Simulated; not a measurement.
# TaCuN2 (R-3m): phonon inputs changed

Wanted: the effect of changed and faulty phonon settings on TaCuN2 (R-3m).

Program: an electronic-structure code. Level of theory: DFT PBEsol, scalar-relativistic, plane waves, PAW. Results are calculated unless marked as measured.

## Step 1: The starting structure

Symmetry: R-3m, No. 166, trigonal system. Conventional cell: a = 3.122 Å, b = 3.122 Å, c = 17.342 Å, α = 90.00°, β = 90.00°, γ = 120.00°. Nearest to Ta lie 6 N at 2.09 Å. Nearest to Cu lie 2 N at 1.83 Å. Nearest to N lie 1 Cu at 1.83 Å and 3 Ta at 2.09 Å. Farther neighbours and most contacts between anions are not listed.

## Step 2: Zone-centre response

The cell comes from relaxations at this level that are not shown. The zone centre is the only wavevector solved here; it holds the modes that light can see, as far as symmetry allows. The response to a homogeneous field gives the Born charges and the dielectric tensor.

input.yaml reads:

```yaml
crystal:
  lattice:
    - [1.5608105183, 0.9011343729, 5.7806857067]
    - [-1.5608105183, 0.9011343729, 5.7806857067]
    - [0.0, -1.8022687458, 5.7806857067]
  atoms:
    - { symbol: Ta, position: [0.5, 0.5, 0.5] }
    - { symbol: Cu, position: [0.0, 0.0, 0.0] }
    - { symbol: "N", position: [0.1055693323, 0.1055693323, 0.1055693323] }
    - { symbol: "N", position: [0.8944306677, 0.8944306677, 0.8944306677] }
kpoints:
  mp_grid: { grid: [12, 12, 12] }
hamiltonian:
  xc: pbesol
scf:
  occupations: { method: fixed }
output:
  eigenvalues: true
phonons:
  method: dfpt
  dielectric: true
  rigid_motions: translations
```

On the command line:

```console
$ dft run input.yaml --threads 4 --pin off --max-ram 7168MiB --backend cpu --events-out ev --progress --plain --runs-dir out
```

Numbers of over 12 decimals in the logs are rounded to 6 here.

Log:

```text
Engine: dft, aarch64-unknown-linux-gnu
Pseudopotentials: kind: paw
Pseudopotential: Ta, paw, valence charge 13, recommended cutoff 420 eV (normal), Ta.paw
Pseudopotential: Cu, paw, valence charge 19, recommended cutoff 420 eV (normal), Cu.paw
Pseudopotential: N, paw, valence charge 5, recommended cutoff 420 eV (normal), N.paw
Functional definition: PBEsol
  exchange = pbesol_x
  correlation = pbesol_c
Crystal: 4 atoms, lattice volume = 48.783 Å³
Basis set: ecut = 420 eV, 955 PW (Γ), exchange–correlation on 90×90×90 points (8 copies of the dense FFT grid, shifted against one another)
Bands: 26, of which v1, the nominal top of the filled ones, is band 21 counted from 1 (20 counted from 0)
Symmetry: 12 space group operations
k-points: 476 of 1728 (irreducible under 2 space group operations, time reversal used)
Non-local potential: Ta, projectors of the file, l = 0: 3, l = 1: 2, l = 2: 2, l = 3: 1
Non-local potential: Cu, projectors of the file, l = 0: 3, l = 1: 2, l = 2: 3, l = 3: 1
Non-local potential: N, projectors of the file, l = 0: 2, l = 1: 2, l = 2: 1
PAW form: soft (Blöchl's): semilocal exchange-correlation on the pseudo side does not see the compensation charge
PAW frozen core: Ta, regenerated for the run's functional, and the local potential with it (the file was generated under x = pbe(κ = 0.804, μ = 0.219515), c = pbe(β = 0.066725))
PAW frozen core: Cu, regenerated for the run's functional, and the local potential with it (the file was generated under x = pbe(κ = 0.804, μ = 0.219515), c = pbe(β = 0.066725))
PAW frozen core: N, regenerated for the run's functional, and the local potential with it (the file was generated under x = pbe(κ = 0.804, μ = 0.219515), c = pbe(β = 0.066725))
PAW one-centre angular grid: Ta, 590 points (default); XC on 64 Gauss nodes
PAW one-centre angular grid: Cu, 590 points (default); XC on 64 Gauss nodes
PAW one-centre angular grid: N, 110 points (default); XC on 64 Gauss nodes
Initial density: superposition of atomic densities (neutral atoms: chi_scale 0, normalization atom), corrected by the library's trained network
Initial wavefunctions: pseudopotential atomic-orbital guess
Functional: x = pbesol(κ = 0.804, μ = 0.123457), c = pbesol(β = 0.046)
SCF iter   1: F=—  HF=-17154.688944 eV  |F-HF|=—  |Δ(HF+E_count)|=         —  Δρ=1.54e-2  dr2=1.01e-1  ethr=1.77e-3  ⟨swp⟩=4.8  Hψ=44555  notcnv=0  defer=1177
preconditioner: auto → none  [insulator: Δε(μ)=0.238 eV  Ē_g=8.531 eV  n_scr=16 (ndim 8)  ℏωp=27.1 eV  f_vac=0.001  ε∞_Penn≈11.1]
SCF iter   2: F=—  HF=-17154.706736 eV  |F-HF|=—  |Δ(HF+E_count)|=   1.78e-2  Δρ=2.04e-2  dr2=2.14e-1  ethr=2.40e-4  ⟨swp⟩=2.0  Hψ=23177  notcnv=0  defer=1388
SCF iter   3: F=—  HF=-17154.669620 eV  |F-HF|=—  |Δ(HF+E_count)|=   3.71e-2  Δρ=3.10e-3  dr2=5.26e-3  ethr=2.40e-4  ⟨swp⟩=2.0  Hψ=17571  notcnv=0  defer=1399
SCF iter   4: F=—  HF=-17154.668522 eV  |F-HF|=—  |Δ(HF+E_count)|=   1.10e-3  Δρ=1.39e-3  dr2=5.21e-4  ethr=1.25e-5  ⟨swp⟩=2.4  Hψ=19783  notcnv=0  defer=1428
SCF iter   5: F=—  HF=-17154.668472 eV  |F-HF|=—  |Δ(HF+E_count)|=   5.01e-5  Δρ=5.74e-4  dr2=7.67e-5  ethr=1.24e-6  ⟨swp⟩=2.1  Hψ=17567  notcnv=0  defer=1241
SCF iter   6: F=—  HF=-17154.668468 eV  |F-HF|=—  |Δ(HF+E_count)|=   3.36e-6  Δρ=1.45e-4  dr2=4.91e-6  ethr=1.83e-7  ⟨swp⟩=2.0  Hψ=17116  notcnv=0  defer=476
SCF iter   7: F=—  HF=-17154.668467 eV  |F-HF|=—  |Δ(HF+E_count)|=   1.43e-6  Δρ=2.06e-5  dr2=1.88e-7  ethr=1.17e-8  ⟨swp⟩=2.0  Hψ=19184  notcnv=0  defer=476
SCF iter   8: F=—  HF=-17154.668403 eV  |F-HF|=—  |Δ(HF+E_count)|=   6.35e-5  Δρ=4.89e-6  dr2=5.36e-9  ethr=4.47e-10  ⟨swp⟩=2.0  Hψ=18068  notcnv=0  defer=476
SCF iter   9: F=—  HF=-17154.668403 eV  |F-HF|=—  |Δ(HF+E_count)|=   1.07e-9  Δρ=8.03e-7  dr2=1.50e-10  ethr=1.28e-11  ⟨swp⟩=2.7  Hψ=19268  notcnv=0  defer=476
SCF iter  10: F=-17154.668403 eV  HF=-17154.668403 eV  |F-HF|=1.09e-11  |Δ(HF+E_count)|=  2.91e-11  Δρ=9.14e-8  dr2=1.70e-12  ethr=1.00e-12  ⟨swp⟩=11.5  Hψ=64230  notcnv=0
SCF 1 converged in 10 iterations: F = -17154.668403 eV  dr2 = 1.70e-12
  greatest PAW one-centre occupation: 1.000 electrons in one spin orbital (limit 2), on the Cu atom at site 1 (counted from 0), in its partial waves of l = 0
NSCF: frozen V_eff on 5 k-points
DFPT response loops at Γ: preconditioner auto → Resta (q_TF=auto, 2.661 Å⁻¹)  ε∞=12.7 (no band partly filled); β = 1.00, the filter's whole step (`scf.mixing.beta` (0.50) is not read by the response loops at its default; to damp them type it under 1.00, their step now; it binds the ground state too); Broyden in place of MSR1
── the response to a field inside a basis, on 16×16×16 k-points: an SCF that follows is theirs, and a resumed run solves both again ──
Bands: 22, of which v1, the nominal top of the filled ones, is band 21 counted from 1 (20 counted from 0)
k-points: 408
Initial density: handed on by an earlier stage of this run
Initial wavefunctions: pseudopotential atomic-orbital guess (no wavefunctions were taken with the density)
Eigensolver: Dense (408 Hₖ)
SCF iter   1: F=—  HF=-17154.661631 eV  |F-HF|=—  |Δ(HF+E_count)|=         —  Δρ=3.09e-4  dr2=7.93e-6  ethr=1.00e-1
preconditioner: auto → none  [insulator: Δε(μ)=0.388 eV  Ē_g=6.309 eV  n_scr=16 (ndim 8)  ℏωp=27.1 eV  f_vac=0.000  ε∞_Penn≈19.5]
SCF iter   2: F=—  HF=-17154.661637 eV  |F-HF|=—  |Δ(HF+E_count)|=   5.59e-6  Δρ=2.99e-4  dr2=2.58e-5  ethr=1.89e-8
SCF iter   3: F=—  HF=-17154.661653 eV  |F-HF|=—  |Δ(HF+E_count)|=   1.64e-5  Δρ=5.08e-4  dr2=1.03e-4  ethr=1.89e-8  recentre
SCF iter   4: F=—  HF=-17154.661636 eV  |F-HF|=—  |Δ(HF+E_count)|=   1.68e-5  Δρ=6.17e-5  dr2=2.68e-6  ethr=1.89e-8
SCF iter   5: F=-17154.661636 eV  HF=-17154.661636 eV  |F-HF|=1.88e-8  |Δ(HF+E_count)|=   3.89e-7  Δρ=1.51e-5  dr2=3.15e-8  ethr=6.39e-9
SCF 1 converged in 5 iterations: F = -17154.661636 eV  dr2 = 3.15e-8
DFPT response loops at Γ: preconditioner auto → Resta (q_TF=auto, 2.661 Å⁻¹)  ε∞=12.4 (no band partly filled); β = 1.00, the filter's whole step (`scf.mixing.beta` (0.50) is not read by the response loops at its default; to damp them type it under 1.00, their step now; it binds the ground state too); Broyden in place of MSR1
WARN: field response: ε∞ stands inside a basis, on 16×16×16 points; the force constants stand on the 12×12×12 k-mesh, whose period is 12.73 times the interband length at k = (0.0000, 0.0000, -0.5000), direct gap 0.762 eV, under 14: take them and everything formed from them as unconverged, and compare with a denser kpoints.mp_grid
SCF converged after 10 iterations
Free energy (F): -17154.668403 eV
Harris-Foulkes:  -17154.668403 eV  (|F-HF|=1.09e-11)
Internal energy: -17154.668403 eV  (E = F + TS)
E sigma→0 (E₀):  -17154.668403 eV
Fermi energy:    13.142378 eV
--- Per-component energies (eV) ---
  E_band       = -566.147996
  E_kinetic    = 925.433488
  E_local      = -6043.960734  (includes V_loc(G=0)·N_el)
  E_nonlocal   = 502.803536
  E_hartree    = 2562.591851
  E_xc         = -423.607289
  E_vxc        = -469.249635  (∫ρ·V_xc dr)
  E_paw        = -10145.736733  (= ΣΔE_a)
  E_vpaw       = -606.359028  (= ΣTr[D̂ρ^β])
  E_aug_tail   = 0.000581  (compensation charges beyond the density's cutoff)
  E_ewald      = -4532.669152
  E_core_change = 0.476046  (= ΣΔE_core)
  E_smearing   = -0.000000  (= −TS)
  E_closure    = -0.000000  (closes the sum)
  Σ components = -17154.668403   (vs F -17154.668403, Δ=0.00e0)
--- Band table (eV; the first three rows and the last of 476) ---
  k-point 0: bands = [... 17 lower, 11.2839, 11.2839, 12.0746, 12.0746, 14.3738, 14.3738, 14.6346, 17.5216, ... 1 higher]
  k-point 1: bands = [... 17 lower, 11.2549, 11.3580, 11.6327, 11.8380, 14.5138, 14.7132, 14.7263, 17.6634, ... 1 higher]
  k-point 2: bands = [... 17 lower, 11.2137, 11.2538, 11.6516, 11.7247, 14.5861, 14.9879, 15.4195, 17.9146, ... 1 higher]
  k-point 475: bands = [... 17 lower, 11.1302, 11.1302, 13.1424, 13.1424, 14.3056, 14.3056, 16.0725, 17.8481, ... 1 higher]
--- Phonons (Γ-DFPT): 6 representative perturbations + reference, on 476 of 1728 k-points (Σ response iterations 22) ---
  k mesh reduced under 2 symmetry operations, with k and −k counted as one. Each operation leaves every solved perturbation unchanged. A smaller set is not considered because the run solves the response to a homogeneous field
  ASR residual: 6.285e-5 → 0.000e0 eV/Å²; symmetrization residual: 3.445e-6 eV/Å²
  ASR residual per site (eV/Å²): 1.20e-5 6.29e-5 1.07e-5 1.07e-5
  Γ frequencies (cm⁻¹): 0.00 0.00 0.00 70.52 70.52 198.24 198.24 242.13 515.72 515.72 662.50 789.67
  ε∞ (high-frequency dielectric tensor):
       17.555292     0.000000     0.000000
        0.000000    17.555292    -0.000000
        0.000000    -0.000000    14.272227
  ε⁰ (static dielectric tensor: ions relaxed, cell fixed):
      138.490138     0.000000    -0.000000
        0.000000   138.490138    -0.000000
       -0.000000    -0.000000    20.002907
  ε⁰ − ε∞ (ionic part):
      120.934846     0.000000    -0.000000
        0.000000   120.934846    -0.000000
       -0.000000    -0.000000     5.730680
  softest optical mode at Γ: 70.52 cm⁻¹; the repairs (sum rule, projections) moved no ω² at Γ by more than (1.04 cm⁻¹)²
  Born effective charges Z* (e; rows j = field, columns β = displacement):
    site 0:
         9.19259   -0.00000   -0.00000
         0.00000    9.19259   -0.00000
        -0.00000    0.00000    4.98602
    site 1:
         0.57228    0.00000   -0.00000
         0.00000    0.57228    0.00000
         0.00000   -0.00000   -0.02744
    site 2:
        -4.88243   -0.00000    0.00000
         0.00000   -4.88243   -0.00000
        -0.00000    0.00000   -2.47929
    site 3:
        -4.88243   -0.00000    0.00000
         0.00000   -4.88243   -0.00000
         0.00000    0.00000   -2.47929
  Z* charge neutrality: 1.655e-3 e pre-enforcement
  solved inside a basis spanned on kpoints, on 16×16×16 k-points transformed towards the longest dipole: ε∞ is read to err by 7.6e-2, Z* by 7.2e-2 e (field_mesh: kpoints solves on kpoints); Z* is corrected for what the basis lacks
  optical modes at Γ without the LO–TO term, one row a degenerate level:
      ω (cm⁻¹)  modes    IR ((D/Å)²/amu)
         70.52      2             5.5875
        198.24      2           173.2529
        242.13      1             5.2587
        515.72      2             0.0000
        662.50      1            18.1602
        789.67      1             0.0000
  optical modes at Γ + LO–TO along q̂ = [1.0000, 0.0000, 0.0000]:
      ω (cm⁻¹)  modes    IR ((D/Å)²/amu)
         70.52      1             2.7937
         76.85      1             0.0490
        198.24      1            86.6265
        242.13      1             5.2587
        510.95      1            89.3712
        515.72      2             0.0000
        662.50      1            18.1602
        789.67      1             0.0000
  optical modes at Γ + LO–TO along q̂ = [0.0000, 1.0000, 0.0000]:
      ω (cm⁻¹)  modes    IR ((D/Å)²/amu)
         70.52      1             2.7937
         76.85      1             0.0490
        198.24      1            86.6265
        242.13      1             5.2587
        510.95      1            89.3712
        515.72      2             0.0000
        662.50      1            18.1602
        789.67      1             0.0000
  optical modes at Γ + LO–TO along q̂ = [0.0000, 0.0000, 1.0000]:
      ω (cm⁻¹)  modes    IR ((D/Å)²/amu)
         70.52      2             5.5875
        198.24      2           173.2529
        269.47      1             3.9435
        515.72      2             0.0000
        704.74      1            19.4754
        789.67      1             0.0000
```

The job ended after 14 min (4 threads of Arm Neoverse N1, shared host; peak memory 2.6 GiB; 47 min of CPU time).

This step gave:

| Property | Result |
| --- | --- |
| gap on the k-mesh | 0.3744 eV |
| volume per atom | 12.20 Å³ |
| sum-rule residual before enforcement | 6.29e-5 eV/Å² |
| miss of the charge sum rule | 0.001655 e |
| estimated error of the dielectric tensor | 0.07563 |
| estimated error of the Born charges | 0.07190 e |
| point group | -3m |
| highest optical mode at the zone centre (no LO-TO term) | 789.7 cm⁻¹ |
| lowest optical zone-centre mode | 70.52 cm⁻¹ |
| mean high-frequency dielectric constant | 16.46 |
| largest Born charge (third of the trace) | 7.790 e |
| mean static dielectric constant | 98.99 |
| top of the zone-centre spectrum with the field | 789.7 cm⁻¹ |

Without the LO-TO term. Patterns of degenerate modes are one choice out of their space. The modes at Γ (shares of kinetic energy by element, %):

| mode | frequency (cm⁻¹) | symmetry | Ta % | Cu % | N % |
| --- | --- | --- | --- | --- | --- |
| 1 | 0.0 | acoustic | 66 | 23 | 10 |
| 2 | 0.0 | acoustic | 66 | 23 | 10 |
| 3 | 0.0 | acoustic | 66 | 23 | 10 |
| 4 | 70.5 | Eu | 27 | 73 | 0 |
| 5 | 70.5 | Eu | 27 | 73 | 0 |
| 6 | 198.2 | Eu | 7 | 4 | 90 |
| 7 | 198.2 | Eu | 7 | 4 | 90 |
| 8 | 242.1 | A2u | 32 | 60 | 8 |
| 9 | 515.7 | Eg | 0 | 0 | 100 |
| 10 | 515.7 | Eg | 0 | 0 | 100 |
| 11 | 662.5 | A2u | 1 | 17 | 82 |
| 12 | 789.7 | A1g | 0 | 0 | 100 |

Displacements in mode 5 (70.5 cm⁻¹), the largest set to 1:
```
Ta1 -0.36  0.01  0.00
Cu2  1.00 -0.03  0.00
N3   0.05  0.00  0.00
N4   0.05  0.00  0.00
```

Displacements in mode 12 (789.7 cm⁻¹), the largest set to 1:
```
Ta1  0.00  0.00  0.00
Cu2  0.00  0.00  0.00
N3   0.00  0.00 -1.00
N4   0.00  0.00  1.00
```

Before it was imposed, the acoustic sum rule was missed by 6.3e-5 eV/Å² and the charge sum rule by 0.0017 e. Small misses are needed for a sound result but don't prove that mesh and cutoff are converged. The lowest optical mode is real, 70.5 cm⁻¹.

The log warns of the k mesh: “the force constants stand on the 12×12×12 k-mesh, whose period is 12.73 times the interband length at k = (0.0000, 0.0000, -0.5000), direct gap 0.762 eV, under 14: take them and everything formed from them as unconverged”.

## Step 3: Test: a typed displacement of 0.002 Å

The change under test: a typed displacement of 0.002 Å. A short step drowns in force noise and a long one picks up anharmonic terms. Against the base run the input also has finite displacements, to which this key belongs, in place of linear response, in the unit cell and no field response.

Edit input.yaml of step 2 so:

```diff
@@ -19,4 +19,4 @@
 phonons:
-  method: dfpt
-  dielectric: true
-  rigid_motions: translations
+  method: fd
+  supercell: [1, 1, 1]
+  amplitude: 0.002
```

Log:

```text
[...]
Crystal: 4 atoms, lattice volume = 48.783 Å³
Basis set: ecut = 420 eV, 955 PW (Γ), exchange–correlation on 90×90×90 points (8 copies of the dense FFT grid, shifted against one another)
Bands: 26, of which v1, the nominal top of the filled ones, is band 21 counted from 1 (20 counted from 0)
[... 1 set-up line as in the run before ...]
k-points: 189 of 1728
[...]
SCF iter   1: F=—  HF=-17154.688958 eV  |F-HF|=—  |Δ(HF+E_count)|=         —  Δρ=1.54e-2  dr2=1.01e-1  ethr=1.77e-3  ⟨swp⟩=4.8  Hψ=17717  notcnv=0  defer=462
[...]
SCF iter  10: F=-17154.668403 eV  HF=-17154.668403 eV  |F-HF|=0.00e0  |Δ(HF+E_count)|=  2.18e-11  Δρ=9.04e-8  dr2=1.66e-12  ethr=1.00e-12  ⟨swp⟩=10.4  Hψ=20997  notcnv=0
SCF 1 converged in 10 iterations: F = -17154.668403 eV  dr2 = 1.66e-12
[...]
Symmetry: 2 space group operations
k-points: 476 of 1728 (time reversal used)
[...]
iter 1 solved again at ethr=7.04e-8 eV; its pass at ethr=3.10e-3 eV (dr2=2.95e-5 eV) is discarded
[...]
SCF iter  10: F=-17154.668385 eV  HF=-17154.668385 eV  |F-HF|=0.00e0  |Δ(HF+E_count)|=  7.28e-12  Δρ=4.27e-8  dr2=5.20e-13  ethr=1.00e-12  ⟨swp⟩=5.3  Hψ=47936  notcnv=0
SCF 2 converged in 10 iterations: F = -17154.668385 eV  dr2 = 5.20e-13
[...]
SCF iter   9: F=-17154.668389 eV  HF=-17154.668389 eV  |F-HF|=7.28e-12  |Δ(HF+E_count)|=  1.09e-11  Δρ=9.75e-8  dr2=3.62e-12  ethr=1.00e-12  ⟨swp⟩=5.0  Hψ=56121  notcnv=0
SCF 3 converged in 9 iterations: F = -17154.668389 eV  dr2 = 3.62e-12
[...]
SCF iter  10: F=-17154.668376 eV  HF=-17154.668376 eV  |F-HF|=0.00e0  |Δ(HF+E_count)|=    0.00e0  Δρ=7.36e-8  dr2=1.28e-12  ethr=1.00e-12  ⟨swp⟩=5.5  Hψ=51512  notcnv=0
SCF 4 converged in 10 iterations: F = -17154.668376 eV  dr2 = 1.28e-12
[...]
SCF iter   6: F=-17154.668377 eV  HF=-17154.668377 eV  |F-HF|=3.64e-12  |Δ(HF+E_count)|=  3.64e-12  Δρ=7.32e-8  dr2=8.53e-13  ethr=1.00e-12  ⟨swp⟩=5.0  Hψ=54108  notcnv=0
SCF 5 converged in 6 iterations: F = -17154.668377 eV  dr2 = 8.53e-13
SCF converged after 10 iterations
Free energy (F): -17154.668403 eV
[...]
Internal energy: -17154.668403 eV  (E = F + TS)
E sigma→0 (E₀):  -17154.668403 eV
Fermi energy:    13.142378 eV
[...]
--- Forces (eV/Å), atoms counted from 1 ---
  atom   1  Ta    -0.00000000    -0.00000000     0.00000000
  atom   2  Cu     0.00000000     0.00000000     0.00000000
  atom   3  N     -0.00000000     0.00000000    -0.00054337
  atom   4  N     -0.00000000    -0.00000000     0.00054337
  max |Σ_I F_I| component: 2.31e-17 eV/Å
--- Band table (eV; the first three rows and the last of 189) ---
  k-point 0: bands = [... 17 lower, 11.2839, 11.2839, 12.0746, 12.0746, 14.3738, 14.3738, 14.6346, 17.5216, ... 1 higher]
  k-point 1: bands = [... 17 lower, 11.2549, 11.3580, 11.6327, 11.8380, 14.5138, 14.7132, 14.7263, 17.6634, ... 1 higher]
  k-point 2: bands = [... 17 lower, 11.2137, 11.2538, 11.6516, 11.7247, 14.5861, 14.9879, 15.4195, 17.9146, ... 1 higher]
  k-point 188: bands = [... 17 lower, 11.1302, 11.1302, 13.1424, 13.1424, 14.3056, 14.3056, 16.0725, 17.8481, ... 1 higher]
--- Phonons: 4 displaced members + reference (amplitude 0.002 Å, Σ member SCF iterations 35) ---
  symmetry images taken by strict's conditions (phonons.symmetry_images: auto; settled by no image being taken that strict refuses)
  ASR residual: 5.482e-4 → 0.000e0 eV/Å²; symmetrization residual: 3.619e-4 eV/Å²
  largest component of a force at the reference: 5.4e-4 eV/Å
  ASR residual per site (eV/Å²): 5.48e-4 1.32e-4 1.12e-4 1.12e-4
[...]
density of states and harmonic sums: on the 23×23×23 q-mesh, interpolated from the force constants of a 1×1×1 supercell (no non-analytic term)
  largest difference from the sums on the solved wave vectors: F 5.33e-1 eV, S 7.92e-4 and C_V 2.58e-4 eV/K
  zero-point energy: 0.222251 eV/cell   skipped modes (ω ≤ 0): 3   left out of the sums: 2.05e-5 of the cell's modes: C_V's classical limit lies that fraction below 3 k_B per atom; for a crystal, a wire or a layer, F and S can be off by more, and a phonons.interpolated_qmesh denser along its periods is the remedy for the sampling
```

It took 2.1 min on 4 threads; peak memory 0.94 GiB; 7.4 min of CPU time.

This step gave:

```
sum-rule residual before enforcement : 5.48e-4 eV/Å²
```

Without the LO-TO term. Patterns of degenerate modes are one choice out of their space. Modes at Γ, with each element's share of the kinetic energy:

(Unchanged from step 2.)

With finite displacements and a typed displacement of 0.002 Å in place of linear response, the modes at Γ move by less than 0.1 cm⁻¹.

## Step 4: Results

```json
{"highest optical mode at the zone centre (no LO-TO term), base": "790 cm⁻¹", "lowest optical zone-centre mode, base": "70.5 cm⁻¹", "highest optical mode at the zone centre (no LO-TO term), a typed displacement of 0.002 Å": "790 cm⁻¹", "lowest optical zone-centre mode, a typed displacement of 0.002 Å": "70.5 cm⁻¹"}
```

What this shows: With finite displacements and a typed displacement of 0.002 Å in place of linear response, the modes at Γ move by less than 0.1 cm⁻¹. With the field response the log warns that the k mesh is coarse for the force constants too, so the frequencies may not be converged. Spin-orbit coupling is left out, which can matter for the heavy elements here. These are harmonic frequencies at zero temperature: anharmonic shifts, linewidths and thermal expansion are left out.

[Logs are printed without paths, hosts, clocks, repeated set-up lines and the standing remarks that a program may print on its own settings, such as how far it seeks lower states.]

[Hosts, paths, dates, database ids (printed as entryN), source tags and the programs' standing remarks are cut or masked in the printed files.]
